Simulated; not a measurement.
**BAs: second-harmonic generation and kin**

How strongly does BAs double the frequency of light?

Method: DFT, PBE, plane-wave PAW, default files, scalar-relativistic, independent-particle optical response without local fields.

This is a report of a sequence of runs, with most program output left out.

**1. Set-up**

The structure is cubic, space group F-43m (No. 216). Conventional cell: a = 4.777 Å, b = 4.777 Å, c = 4.777 Å, α = 90.00°, β = 90.00°, γ = 90.00°. As has 4 B at 2.07 Å nearest. Nearest to B lie 4 As at 2.07 Å. Farther neighbours are not listed.

Structure file:

```cif
data_structure
_symmetry_space_group_name_H-M 'P 1'
_symmetry_Int_Tables_number 1
_cell_length_a 3.3778
_cell_length_b 3.3778
_cell_length_c 3.3778
_cell_angle_alpha 60.000
_cell_angle_beta 60.000
_cell_angle_gamma 60.000
_cell_volume 27.25
loop_
_atom_site_label
_atom_site_type_symbol
_atom_site_fract_x
_atom_site_fract_y
_atom_site_fract_z
_atom_site_occupancy
As1 As 0.75000 0.75000 0.75000 1
B2 B 0.00000 0.00000 0.00000 1
```

**2. Ground state and bands**

First the ground state: is it a metal or has it a gap?

This step: DFT, PBE, plane-wave PAW, default files, scalar-relativistic, ground state.

Input file input.yaml:

```yaml
crystal:
  lattice:
    - [0.0, 2.3885, 2.3885]
    - [2.3885, 0.0, 2.3885]
    - [2.3885, 2.3885, 0.0]
  atoms:
    - { symbol: As, position: [0.75, 0.75, 0.75] }
    - { symbol: B, position: [0.0, 0.0, 0.0] }
kpoints:
  mp_grid: { grid: [8, 8, 8] }
  band_path:
    path:
      - [[0.0, 0.0, 0.0], [0.5, 0.0, 0.5], [0.5, 0.25, 0.75], [0.375, 0.375, 0.75], [0.0, 0.0, 0.0], [0.5, 0.5, 0.5], [0.625, 0.25, 0.625], [0.5, 0.25, 0.75], [0.5, 0.5, 0.5], [0.375, 0.375, 0.75]]
      - [[0.625, 0.25, 0.625], [0.5, 0.0, 0.5]]
    npoints: 6
scf:
  occupations: { method: fermi_dirac, width: 0.05 }
  n_extra_bands: 6
hamiltonian:
  xc: pbe
  pseudopotentials: { kind: paw }
output:
  forces: true
  stress: true
  populations: true
  write_bands: true
  write_density: true
  write_potential: true
  elf: true
  volumetric_format: npy
```

The run is started by

```console
$ dft run input.yaml --threads 4 --pin off --max-ram 8192MiB --backend cpu --events-out ev --progress --plain --runs-dir out
```

It took 6.6 s on 4 threads of Intel Xeon Platinum 8488C (Sapphire Rapids), shared host; peak memory 0.45 GiB; 3.5 s of CPU time.

Numbers from this step:

- free energy: -5012.0981 eV
- Fermi energy: 11.71 eV
- gap by band count: 1.197 eV
- electrons: 18
- symmetry operations: 24
- pressure: 2.770 GPa
- volume: 27.25 Å³
- gap on the path: 1.191 eV
- least direct gap on the path: 3.281 eV

There is a gap, 1.19 eV on the path. The cell is left with a pressure of 2.8 GPa, as it stands unrelaxed at this level.

**3. Spectrum**

The spectrum is a sum over vertical transitions between filled and empty bands at the fixed density, so many empty bands are needed.

This step: DFT, PBE, plane-wave PAW, default files, scalar-relativistic, independent-particle optical response without local fields.

input.yaml, the sections that differ from step 2:

```yaml
kpoints:
  mp_grid: { grid: [8, 8, 8] }
scf:
  occupations: { method: fixed }
output:
  optics:
    e_range: [0, 20]
    de: 0.05
    sigma: 0.15
    nscf_kmesh: { grid: [10, 10, 10] }
    bands: { spectra_wanted_up_to: 20 }
# crystal, hamiltonian: as in step 2
```

It took 3.6 s on 4 threads; peak memory 0.65 GiB.

Numbers from this step:

```
electronic dielectric constant ε∞, mean over x, y and z (by symmetry where fewer were run)                                                          : 10.10
absorption onset, first axis (α over 10⁴ cm⁻¹, or the direct gap if that lies higher)                                                               : 3.281 eV
main peak of Im epsilon, first axis                                                                                                                 : 5.594 eV
photocurrent from vertical transitions in a film 500 nm thick on a perfect mirror (two passes), AM1.5G, no front reflection, all carriers collected : 0.8652 mA/cm²
least direct gap on the mesh                                                                                                                        : 3.281 eV
bands summed                                                                                                                                        : 25
spectra valid up to                                                                                                                                 : 30.83 eV
program's estimate of the k-sum error in Im epsilon                                                                                                 : 0.2 %
electrons in the f-sum                                                                                                                              : 8.543
```

Table of Im ε, any direction by photon energy; read off at these points:

```csv
photon energy (eV),"Im ε, any direction"
2.50,0
3.00,0.00697
3.50,3.85
4.00,8.67
4.50,14.9
5.00,17.8
5.50,38.5
5.60,43.2
6.00,19.8
6.50,14.8
7.00,11.3
7.50,8.49
8.00,5.96
8.50,4.46
9.00,3.43
9.50,2.73
10.00,2.22
10.50,1.73
11.00,1.90
11.50,1.59
12.00,1.32
12.50,1.24
13.00,1.17
13.50,1.01
14.00,0.881
14.50,0.797
15.00,0.743
15.50,0.639
16.00,0.528
16.50,0.512
17.00,0.498
17.50,0.440
18.00,0.406
18.50,0.398
19.00,0.382
19.50,0.358
20.00,0.272
```

The Im ε, any direction has its highest peak at 5.6 eV. 

**4. Second-order susceptibility**

The static χ(2) follows from first-order wave functions by the 2n+1 theorem, local fields included.

This step: DFT, PBE, plane-wave PAW, default files, scalar-relativistic, static second-order response by perturbation theory.

input.yaml, the sections that differ from step 3:

```yaml
dielectric:
  raman: true
# crystal, kpoints, scf, hamiltonian: as in step 3
# output: removed
```

Run time: 40 s. Hardware: 4 threads; peak memory 0.97 GiB.

Numbers from this step:

```
largest chi(2) component at low energy : 34.53 pm/V
```

Static second-order susceptibility; symmetry ties some of these components together. Chi2, by row:

```csv
component,χ(2) (pm/V),d (pm/V)
xyz,34.53,17.27
```

**5. Results**

| Quantity | Value |
| --- | --- |
| gap on the path | 1.19 eV |
| least direct gap on the path | 3.28 eV |
| electronic dielectric constant ε∞, mean over x, y and z (by symmetry where fewer were run) (independent particles) | 10.1 |
| absorption onset, first axis (α over 10⁴ cm⁻¹, or the direct gap if that lies higher) | 3.28 eV |
| main peak of Im epsilon, first axis | 5.59 eV |
| photocurrent from vertical transitions in a film 500 nm thick on a perfect mirror (two passes), AM1.5G, no front reflection, all carriers collected | 0.865 mA/cm² |
| largest chi(2) component at low energy (second-order susceptibility) | 34.5 pm/V |

**Reading.** The largest component at low energy is 34.5 pm/V. In the base spectrum excitons and phonon-assisted transitions are missing, and so are local fields; PBE gaps are as a rule too small, which pulls the onset down and ε∞ up. In the base run ε includes the program's bounded estimate of what the bands above those summed add.

[Logs are printed without paths, hosts, clocks, repeated set-up lines and the standing remarks that a program may print on its own settings, such as how far it seeks lower states.]

[Hosts, paths, dates, database ids (printed as entryN), source tags and the programs' standing remarks are cut or masked in the printed files.]
